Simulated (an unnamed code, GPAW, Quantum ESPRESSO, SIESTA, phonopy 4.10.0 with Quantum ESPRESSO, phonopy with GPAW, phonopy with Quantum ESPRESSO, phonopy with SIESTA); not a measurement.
# B2W (P6/mmm): zone-centre modes from displaced atoms

Wanted: relaxed cell and Γ modes of B2W (P6/mmm), from more than one program.

Program: Quantum ESPRESSO 7.5. Level of theory: DFT LDA, plane waves, GBRV ultrasoft pseudopotentials (first level). Results are calculated unless marked as measured.

**1. The structure**

The structure is hexagonal, space group P6/mmm (No. 191). The conventional cell has a = 3.020 Å, b = 3.020 Å, c = 3.050 Å, α = 90.00°, β = 90.00°, γ = 120.00°. Nearest to B lie 3 B at 1.74 Å and 6 W at 2.32 Å. Nearest to W lie 12 B at 2.32 Å. Farther neighbours are not listed.

**2. A probe with smearing**

A cheap run with smearing and empty bands tells whether the crystal has a gap, which sets the smearing width and the k meshes later on.

This step: DFT LDA, scalar-relativistic, plane waves, PAW; PAW set soft_1 (unnamed code).

File input.yaml:

```yaml
crystal:
  lattice:
    - [3.02, 0.0, 0.0]
    - [-1.51, 2.61539672, 0.0]
    - [0.0, 0.0, 3.05]
  atoms:
    - { symbol: B, position: [0.33333333, 0.66666667, 0.5] }
    - { symbol: B, position: [0.66666667, 0.33333333, 0.5] }
    - { symbol: W, position: [0.0, 0.0, 0.0] }
kpoints:
  mp_grid: { grid: [9, 9, 6] }
hamiltonian:
  xc: lda
  pseudopotentials: { kind: paw, paw: { folder: soft_1 }, xc_functional: pbe }
scf:
  occupations: { method: gaussian, width: 0.1 }
output:
  forces: true
  stress: true
  eigenvalues: true
```

On the command line:

```sh
dft run input.yaml --threads 4 --pin off --max-ram 9216MiB --backend cpu --events-out ev --progress --plain --runs-dir out
```

Numbers of over 12 decimals in the logs are rounded to 6 here.

The program printed:

```text
Engine: dft, aarch64-unknown-linux-gnu
Pseudopotentials: kind: paw
Pseudopotential: B, paw, valence charge 3, recommended cutoff 420 eV (normal), soft_1/B.paw
Pseudopotential: W, paw, valence charge 14, recommended cutoff 420 eV (normal), soft_1/W.paw
Functional definition: SPW92
  exchange = slater_x
  correlation = pw_c
Crystal: 3 atoms, lattice volume = 24.090 Å³
Basis set: ecut = 420 eV, 467 PW (Γ)
Bands: 14, of which v1, the nominal top of the filled ones, is band 10 counted from 1 (9 counted from 0)
Symmetry: 24 space group operations
Space group: P6/mmm (ITA 191), of the structure as read, at distance tolerance 2.9e-5 Å
k-points: 48 of 486
Non-local potential: B, projectors of the file, l = 0: 2, l = 1: 2, l = 2: 1
Non-local potential: W, projectors of the file, l = 0: 3, l = 1: 2, l = 2: 2, l = 3: 1
PAW form: soft (Blöchl's): semilocal exchange-correlation on the pseudo side does not see the compensation charge
[...]
E_core_change = 0.374918  (= ΣΔE_core)
  E_smearing   = -0.005739  (= −TS)
  E_closure    = 0.000000  (closes the sum)
  Σ components = -10430.479094   (vs F -10430.479094, Δ=0.00e0)
--- Forces (eV/Å), atoms counted from 1 ---
  atom   1  B      0.00000000     0.00000000    -0.00000000
  atom   2  B      0.00000000    -0.00000000     0.00000000
  atom   3  W     -0.00000000    -0.00000000     0.00000000
  max |Σ_I F_I| component: 3.70e-17 eV/Å
--- Stress (GPa, compression-positive) ---
       17.520326       0.000000      -0.000000
        0.000000      17.520326      -0.000000
       -0.000000      -0.000000      31.993796
  P = ⅓ Tr σ = 22.3448 GPa (223.448 kbar)
--- Band table (eV; the first three rows and the last of 48) ---
  k-point 0: bands = [... 6 lower, 16.1566, 16.2626, 18.7294, 22.8099, 22.8099, 25.7588, 25.7588, 25.9223]
  k-point 1: bands = [... 6 lower, 16.5515, 16.5515, 19.6623, 21.0597, 21.0597, 24.5105, 24.5105, 26.1413]
  k-point 2: bands = [... 6 lower, 17.7175, 17.7175, 19.3374, 19.3374, 21.7165, 22.0257, 22.0257, 25.8696]
  k-point 47: bands = [... 6 lower, 15.0360, 16.2914, 16.2914, 24.2093, 25.9889, 27.3824, 27.3824, 27.4694]
[key lines of the parts left out:]
SCF converged after 8 iterations
Free energy (F): -10430.479094 eV
Fermi energy:    22.448672 eV
```

Elapsed: 1.1 s, on 4 threads of Arm Neoverse V1, shared host; peak memory 0.27 GiB.

Numbers from this step:

```yaml
pressure: 22.34 GPa
volume_per_atom: 8.030 Å³
gap_on_the_k_mesh: 0 eV
```

No gap opens on this mesh, so smearing is kept; the start stands at 22 GPa.

**3. The level's own cell, Quantum ESPRESSO LDA**

A level has its own equilibrium cell, which is sought here; levels that aren't relaxed below take the first one's cell. Plane waves with GBRV ultrasoft potentials: the basis doesn't move with the atoms and converges with the cutoff.

This step: DFT LDA, plane waves, GBRV ultrasoft pseudopotentials (Quantum ESPRESSO 7.5).

File relax.py:

```python
import os
import numpy as np
from ase.io import read, write
from ase.calculators.espresso import Espresso, EspressoProfile
from ase.constraints import FixSymmetry
from ase.optimize import BFGS
from ase.filters import FrechetCellFilter

def calculator(label):
    return Espresso(profile=EspressoProfile(command='mpirun -n 4 pw.x -nk 4', pseudo_dir=os.path.abspath('pseudo')), directory=label,
                    pseudopotentials={'B': 'B.upf', 'W': 'W.upf'}, kpts=(18, 18, 14),
                    input_data=dict(ecutwfc=54.0, ecutrho=324.0, occupations='smearing', smearing='fd', degauss=0.00735, conv_thr=1e-10,
                                    mixing_beta=0.7, electron_maxstep=200, tprnfor=True, tstress=True))

atoms = read('POSCAR')
atoms.set_constraint(FixSymmetry(atoms, symprec=1e-3))
atoms.calc = calculator('relax')
opt = BFGS(FrechetCellFilter(atoms), trajectory='relax.traj')
if not opt.run(fmax=0.002, steps=80):
    raise RuntimeError('relaxation not converged')
print('cell', atoms.cell.cellpar().round(4), 'volume per atom', round(atoms.get_volume() / len(atoms), 4))
```

File POSCAR:

```
B  W 
 1.0000000000000000
     3.0200000000000000    0.0000000000000000    0.0000000000000000
    -1.5100000000000000    2.6153967200000001    0.0000000000000000
     0.0000000000000000    0.0000000000000000    3.0499999999999998
 B   W  
   2   1
Direct
  0.3333333300000000  0.6666666700000000  0.5000000000000000
  0.6666666700000001  0.3333333300000000  0.5000000000000000
  0.0000000000000000  0.0000000000000000  0.0000000000000000
```

On the command line:

```sh
python relax.py
```

The program printed:

```text
[banners, grids, parts of the stress and lines that vanish by symmetry left out]
[clock times left out]
Step          Energy          fmax
BFGS:    0    -2340.446825        1.737461
BFGS:    1    -2340.505140        1.338176
BFGS:    2    -2340.575739        0.373432
BFGS:    3    -2340.580256        0.291543
[...]
BFGS:    7    -2340.621922        0.056529
BFGS:    8    -2340.622046        0.000573
cell [  2.9911   2.9911   3.3088  90.      90.     120.    ] volume per atom 8.5454
```

Relaxation path:

| step | energy less that of the first step (eV) | volume (Å³) |
| --- | --- | --- |
| 1 | 0.0000 | 24.09 |
| 2 | -0.0583 | 24.50 |
| 3 | -0.1289 | 25.59 |
| 4 | -0.1334 | 25.70 |
| 5 | -0.1489 | 25.91 |
| 6 | -0.1669 | 26.00 |
| 7 | -0.1733 | 25.86 |
| 8 | -0.1751 | 25.70 |
| 9 | -0.1752 | 25.64 |

| conventional cell, symmetrised | before | after | change |
| --- | --- | --- | --- |
| a (Å) | 3.020 | 2.991 | -1.0 % |
| b (Å) | 3.020 | 2.991 | -1.0 % |
| c (Å) | 3.050 | 3.309 | +8.5 % |
| volume (Å³/atom) | 8.03 | 8.55 | +6.4 % |

The relaxed structure:

```xyz
3
Lattice="2.9911 0.0000 0.0000 -1.4955 2.5904 0.0000 0.0000 0.0000 3.3088" Properties=species:S:1:pos:R:3 pbc="T T T"
B     0.0000    1.7269    1.6544
B     1.4955    0.8635    1.6544
W     0.0000    0.0000    0.0000
```

Worked out from the results:

```
volume per atom : 8.545 Å³
```

The cutoff is raised for this step, since the stress converges more slowly than the forces and a low one would shrink the cell.

**4. Forces on displaced atoms, Quantum ESPRESSO LDA (own cell)**

At the zone centre all cells move alike, so single atoms of the unit cell are moved, by 0.02 Å along the few directions that symmetry leaves unlike.

File forces.py:

```python
import os
import numpy as np
from ase.io import read, write
from ase.calculators.espresso import Espresso, EspressoProfile
from glob import glob

def calculator(label):
    return Espresso(profile=EspressoProfile(command='mpirun -n 4 pw.x -nk 4', pseudo_dir=os.path.abspath('pseudo')), directory=label,
                    pseudopotentials={'B': 'B.upf', 'W': 'W.upf'}, kpts=(18, 18, 14),
                    input_data=dict(ecutwfc=40.0, ecutrho=240.0, occupations='smearing', smearing='fd', degauss=0.00735, conv_thr=1e-10,
                                    mixing_beta=0.7, electron_maxstep=200, tprnfor=True, tstress=False))

forces = []
for name in sorted(glob('POSCAR-*')):
    atoms = read(name, format='vasp')
    atoms.calc = calculator(name.replace('POSCAR', 'disp'))
    forces.append(atoms.get_forces())
    print(name, 'energy', round(atoms.get_potential_energy(), 6), 'eV  largest force', round(float(abs(forces[-1]).max()), 5), 'eV/A', flush=True)
np.save('forces.npy', np.array(forces))
```

File POSCAR:

```
B  W 
 1.0000000000000000
     2.9910826982563159    0.0000000000000000    0.0000000000000000
    -1.4955413741281587    2.5903535870763181    0.0000000000000000
     0.0000000000000000    0.0000000000000000    3.3087524999999989
 B   W  
   2   1
Direct
  0.3333333333333333  0.6666666666666666  0.5000000000000000
  0.6666666666666666  0.3333333333333333  0.5000000000000000
  0.0000000000000000  0.0000000000000000  0.0000000000000000
```

File displace.py:

```python
import phonopy
from phonopy.interface.calculator import read_crystal_structure, write_supercells_with_displacements

cell, info = read_crystal_structure('POSCAR', interface_mode='vasp')
ph = phonopy.Phonopy(cell, supercell_matrix=[1, 1, 1], primitive_matrix='P')
ph.generate_displacements(distance=0.02)
write_supercells_with_displacements('vasp', ph.supercell, ph.supercells_with_displacements)
ph.save('phonopy_disp.yaml')
print(len(ph.supercells_with_displacements), 'displaced supercells of', len(ph.supercell), 'atoms')
```

On the command line:

```sh
python displace.py
python forces.py
```

The program printed:

```text
POSCAR-001 energy -2340.538346 eV  largest force 0.22043 eV/A
POSCAR-002 energy -2340.538858 eV  largest force 0.20787 eV/A
```

The largest force components lie between 0.21 and 0.22 eV/Å. The forces are taken at 40 Ry, well under the cutoff of the relaxation, so they carry a larger basis error.

**5. Force constants by phonopy, Quantum ESPRESSO LDA (own cell)**

Forces over shifts give the constants, symmetry fills in the rest, and the drift of the forces is removed so that the acoustic modes vanish at Γ.

File phonons.py:

```python
import numpy as np
import phonopy

ph = phonopy.load('phonopy_disp.yaml', produce_fc=False, is_nac=False)
f = np.load('forces.npy')
ph.forces = f - f.mean(axis=1, keepdims=True)
ph.produce_force_constants()
ph.symmetrize_force_constants()
ph.run_qpoints([[0, 0, 0]])
print('THz', np.round(ph.qpoints.frequencies[0], 3))
ph.set_irreps([0, 0, 0], degeneracy_tolerance=0.05)
ph.show_irreps()
```

On the command line:

```sh
python phonons.py
```

The program printed:

```text
THz [-0.     0.     0.     7.046  7.046 13.302 15.631 26.433 26.433]

-------------------------------
  Irreducible representations
-------------------------------
q-point: [0. 0. 0.]
Point group: 6/mmm
Point group at q-point: 6/mmm

Original rotation matrices:

     1         2         3         4         5         6
 --------  --------  --------  --------  --------  --------
  1  0  0  -1  0  0   1 -1  0  -1  1  0   0 -1  0   0  1  0
  0  1  0   0 -1  0   1  0  0  -1  0  0   1 -1  0  -1  1  0
  0  0  1   0  0 -1   0  0  1   0  0 -1   0  0  1   0  0 -1

     7         8         9        10        11        12
 --------  --------  --------  --------  --------  --------
 -1  0  0   1  0  0  -1  1  0   1 -1  0   0  1  0   0 -1  0
  0 -1  0   0  1  0  -1  0  0   1  0  0  -1  1  0   1 -1  0
  0  0  1   0  0 -1   0  0  1   0  0 -1   0  0  1   0  0 -1

    13        14        15        16        17        18
 --------  --------  --------  --------  --------  --------
  0 -1  0   0  1  0  -1  0  0   1  0  0  -1  1  0   1 -1  0
 -1  0  0   1  0  0  -1  1  0   1 -1  0   0  1  0   0 -1  0
  0  0 -1   0  0  1   0  0 -1   0  0  1   0  0 -1   0  0  1

    19        20        21        22        23        24
 --------  --------  --------  --------  --------  --------
  0  1  0   0 -1  0   1  0  0  -1  0  0   1 -1  0  -1  1  0
  1  0  0  -1  0  0   1 -1  0  -1  1  0   0 -1  0   0  1  0
  0  0 -1   0  0  1   0  0 -1   0  0  1   0  0 -1   0  0  1

Transformation matrix:

 1.000  0.000  0.000
 0.000  1.000  0.000
 0.000  0.000  1.000

Rotation matrices after transformation matrix:

     E         i        C6        S3        C3        S6
 --------  --------  --------  --------  --------  --------
  1  0  0  -1  0  0   1 -1  0  -1  1  0   0 -1  0   0  1  0
  0  1  0   0 -1  0   1  0  0  -1  0  0   1 -1  0  -1  1  0
  0  0  1   0  0 -1   0  0  1   0  0 -1   0  0  1   0  0 -1

    C2        sgh       C3        S6        C6        S3
 --------  --------  --------  --------  --------  --------
 -1  0  0   1  0  0  -1  1  0   1 -1  0   0  1  0   0 -1  0
  0 -1  0   0  1  0  -1  0  0   1  0  0  -1  1  0   1 -1  0
  0  0  1   0  0 -1   0  0  1   0  0 -1   0  0  1   0  0 -1

   C2''       sgv       C2'       sgd      C2''       sgv
 --------  --------  --------  --------  --------  --------
  0 -1  0   0  1  0  -1  0  0   1  0  0  -1  1  0   1 -1  0
 -1  0  0   1  0  0  -1  1  0   1 -1  0   0  1  0   0 -1  0
  0  0 -1   0  0  1   0  0 -1   0  0  1   0  0 -1   0  0  1

    C2'       sgd      C2''       sgv       C2'       sgd
 --------  --------  --------  --------  --------  --------
  0  1  0   0 -1  0   1  0  0  -1  0  0   1 -1  0  -1  1  0
  1  0  0  -1  0  0   1 -1  0  -1  1  0   0 -1  0   0  1  0
  0  0 -1   0  0  1   0  0 -1   0  0  1   0  0 -1   0  0  1

Character table:

  1 (  -0.000): Not found. Try adjusting tolerance value in IRREPS.
    ( 3,   0.0) ( 3, 180.0) ( 2,   0.0) ( 2, 180.0) ( 0,   0.0) ( 0,   0.0)
    ( 1, 180.0) ( 1,   0.0) ( 0,   0.0) ( 0,   0.0) ( 2,   0.0) ( 2, 180.0)
    ( 1, 180.0) ( 1,   0.0) ( 1, 180.0) ( 1,   0.0) ( 1, 180.0) ( 1,   0.0)
    ( 1, 180.0) ( 1,   0.0) ( 1, 180.0) ( 1,   0.0) ( 1, 180.0) ( 1,   0.0)

  4 (   7.046): E1u
    ( 2,   0.0) ( 2, 180.0) ( 1,   0.0) ( 1, 180.0) ( 1, 180.0) ( 1,   0.0)
    ( 2, 180.0) ( 2,   0.0) ( 1, 180.0) ( 1,   0.0) ( 1,   0.0) ( 1, 180.0)
    ( 0,   0.0) ( 0,   0.0) ( 0,   0.0) ( 0,   0.0) ( 0,   0.0) ( 0,   0.0)
    ( 0,   0.0) ( 0,   0.0) ( 0,   0.0) ( 0,   0.0) ( 0,   0.0) ( 0,   0.0)

  6 (  13.302): A2u
    ( 1,   0.0) ( 1, 180.0) ( 1,   0.0) ( 1, 180.0) ( 1,   0.0) ( 1, 180.0)
    ( 1,   0.0) ( 1, 180.0) ( 1,   0.0) ( 1, 180.0) ( 1,   0.0) ( 1, 180.0)
    ( 1, 180.0) ( 1,   0.0) ( 1, 180.0) ( 1,   0.0) ( 1, 180.0) ( 1,   0.0)
    ( 1, 180.0) ( 1,   0.0) ( 1, 180.0) ( 1,   0.0) ( 1, 180.0) ( 1,   0.0)

  7 (  15.631): B1g
    ( 1,   0.0) ( 1,   0.0) ( 1, 180.0) ( 1, 180.0) ( 1,   0.0) ( 1,   0.0)
    ( 1, 180.0) ( 1, 180.0) ( 1,   0.0) ( 1,   0.0) ( 1, 180.0) ( 1, 180.0)
    ( 1, 180.0) ( 1, 180.0) ( 1,   0.0) ( 1,   0.0) ( 1, 180.0) ( 1, 180.0)
    ( 1,   0.0) ( 1,   0.0) ( 1, 180.0) ( 1, 180.0) ( 1,   0.0) ( 1,   0.0)

  8 (  26.433): E2g
    ( 2,   0.0) ( 2,   0.0) ( 1, 180.0) ( 1, 180.0) ( 1, 180.0) ( 1, 180.0)
    ( 2,   0.0) ( 2,   0.0) ( 1, 180.0) ( 1, 180.0) ( 1, 180.0) ( 1, 180.0)
    ( 0,   0.0) ( 0,   0.0) ( 0,   0.0) ( 0,   0.0) ( 0,   0.0) ( 0,   0.0)
    ( 0,   0.0) ( 0,   0.0) ( 0,   0.0) ( 0,   0.0) ( 0,   0.0) ( 0,   0.0)
```

Worked out from the results:

```yaml
highest_optical_zone_centre_mode_no_lo_to_term: 881.7 cm⁻¹
lowest_optical_zone_centre_mode: 235.0 cm⁻¹
```

No LO-TO term; unit eigenvectors of the mass-weighted matrix. Modes at Γ, with each element's share of the kinetic energy:

| mode | frequency (cm⁻¹) | B % | W % |
| --- | --- | --- | --- |
| 1 | 0.0 | 11 | 89 |
| 2 | 0.0 | 11 | 89 |
| 3 | 0.0 | 11 | 89 |
| 4 | 235.0 | 89 | 11 |
| 5 | 235.0 | 89 | 11 |
| 6 | 443.7 | 89 | 11 |
| 7 | 521.4 | 100 | 0 |
| 8 | 881.7 | 100 | 0 |
| 9 | 881.7 | 100 | 0 |

Displacements in mode 5 (235.0 cm⁻¹), the largest set to 1:
```
B1   1.00 -0.27  0.00
B2   1.00 -0.27  0.00
W3  -0.12  0.03  0.00
```

Displacements in mode 6 (443.7 cm⁻¹), the largest set to 1:
```
B1   0.00  0.00  1.00
B2   0.00  0.00  1.00
W3   0.00  0.00 -0.12
```

The lowest optical mode at Γ lies at 235 cm⁻¹.

**6. Relaxing the cell, GPAW LDA**

A level has its own equilibrium cell, which is sought here; levels that aren't relaxed below take the first one's cell. Plane waves don't move with the atoms and converge with the cutoff; the PAW setups add fixed atomic parts.

This step: DFT LDA, scalar-relativistic, plane waves, GPAW PAW setups (GPAW 26.7.0).

File relax.py:

```python
import os
import numpy as np
from ase.io import read, write
from gpaw import GPAW, PW, FermiDirac
from ase.constraints import FixSymmetry
from ase.optimize import BFGS
from ase.filters import FrechetCellFilter

def calculator(label):
    return GPAW(mode=PW(850), xc='LDA', kpts={'size': (18, 18, 12), 'gamma': True}, occupations=FermiDirac(0.1),
                convergence={'forces': 1e-4, 'density': 1e-7}, maxiter=200, txt=label + '.txt')

atoms = read('POSCAR')
atoms.set_constraint(FixSymmetry(atoms, symprec=1e-3))
atoms.calc = calculator('relax')
opt = BFGS(FrechetCellFilter(atoms), trajectory='relax.traj')
if not opt.run(fmax=0.002, steps=80):
    raise RuntimeError('relaxation not converged')
print('cell', atoms.cell.cellpar().round(4), 'volume per atom', round(atoms.get_volume() / len(atoms), 4))
```

POSCAR is that of step 4.

On the command line:

```sh
mpirun -n 4 gpaw python relax.py
```

The program printed:

```text
[clock times left out]
Step          Energy          fmax
BFGS:    0      -28.219907        0.116667
BFGS:    1      -28.220350        0.086109
BFGS:    2      -28.220779        0.006065
BFGS:    3      -28.220779        0.006165
BFGS:    4      -28.220790        0.002884
BFGS:    5      -28.220788        0.000764
cell [  2.9858   2.9858   3.3     90.      90.     120.    ] volume per atom 8.4924
cell [  2.9858   2.9858   3.3     90.      90.     120.    ] volume per atom 8.4924
cell [  2.9858   2.9858   3.3     90.      90.     120.    ] volume per atom 8.4924
cell [  2.9858   2.9858   3.3     90.      90.     120.    ] volume per atom 8.4924
```

The steps of the relaxation:

| step | energy less that of the first step (eV) | volume (Å³) |
| --- | --- | --- |
| 1 | 0.0000 | 25.64 |
| 2 | -0.0004 | 25.59 |
| 3 | -0.0009 | 25.48 |
| 4 | -0.0009 | 25.48 |
| 5 | -0.0009 | 25.48 |
| 6 | -0.0009 | 25.48 |

| conventional cell, symmetrised | before | after | change |
| --- | --- | --- | --- |
| a (Å) | 2.991 | 2.986 | -0.2 % |
| b (Å) | 2.991 | 2.986 | -0.2 % |
| c (Å) | 3.309 | 3.300 | -0.3 % |
| volume (Å³/atom) | 8.55 | 8.49 | -0.6 % |

The relaxed structure:

```
B W
1.0
     2.98577    0.00000    0.00000
    -1.49289    2.58575    0.00000
     0.00000    0.00000    3.29995
B W
2 1
Direct
  0.33333 0.66667 0.50000
  0.66667 0.33333 0.50000
  0.00000 0.00000 0.00000
```

Numbers from this step:

* volume per atom: 8.492 Å³

Its volume is 0.6 % below that of the first level. The cutoff is raised for this step, since the stress converges more slowly than the forces and a low one would shrink the cell.

**7. Forces on displaced atoms, GPAW LDA (own cell)**

File forces.py:

```python
import os
import numpy as np
from ase.io import read, write
from gpaw import GPAW, PW, FermiDirac
from glob import glob
from ase.parallel import parprint, world

def calculator(label):
    return GPAW(mode=PW(650), xc='LDA', kpts={'size': (18, 18, 12), 'gamma': True}, occupations=FermiDirac(0.1),
                convergence={'forces': 1e-4, 'density': 1e-7}, maxiter=200, txt=label + '.txt')

forces = []
for name in sorted(glob('POSCAR-*')):
    atoms = read(name, format='vasp')
    atoms.calc = calculator(name.replace('POSCAR', 'disp'))
    forces.append(atoms.get_forces())
    parprint(name, 'energy', round(atoms.get_potential_energy(), 6), 'eV  largest force', round(float(abs(forces[-1]).max()), 5), 'eV/A', flush=True)
if world.rank == 0:
    np.save('forces.npy', np.array(forces))
```

File POSCAR:

```
B  W 
 1.0000000000000000
     2.9857709292830172    0.0000000000000000    0.0000000000000000
    -1.4928854896415082    2.5857534602064063    0.0000000000000000
     0.0000000000000000    0.0000000000000000    3.2999502999999990
 B   W  
   2   1
Direct
  0.3333333333333333  0.6666666666666666  0.4999999999999999
  0.6666666666666666  0.3333333333333333  0.4999999999999999
  0.0000000000000000  0.0000000000000000  0.0000000000000000
```

displace.py is that of step 4.

On the command line:

```sh
python displace.py
mpirun -n 4 gpaw python forces.py
```

The program printed:

```text
POSCAR-001 energy -28.181377 eV  largest force 0.21567 eV/A
POSCAR-002 energy -28.18192 eV  largest force 0.20734 eV/A
```

Worked out from the results:

| Item | Value |
| --- | --- |
| net force left over, by displaced cell | 0, 0 eV/Å |

The largest force component is 0.22 eV/Å. The forces are taken at 650 eV, well under the cutoff of the relaxation, so they carry a larger basis error.

[end of part 1 of 2]

[Host names and launcher messages were left out of these logs when they were recorded.]

[Logs are printed without paths, hosts, clocks, repeated set-up lines and the standing remarks that a program may print on its own settings, such as how far it seeks lower states.]

[Hosts, paths, dates, database ids (printed as entryN), source tags and the programs' standing remarks are cut or masked in the printed files.]
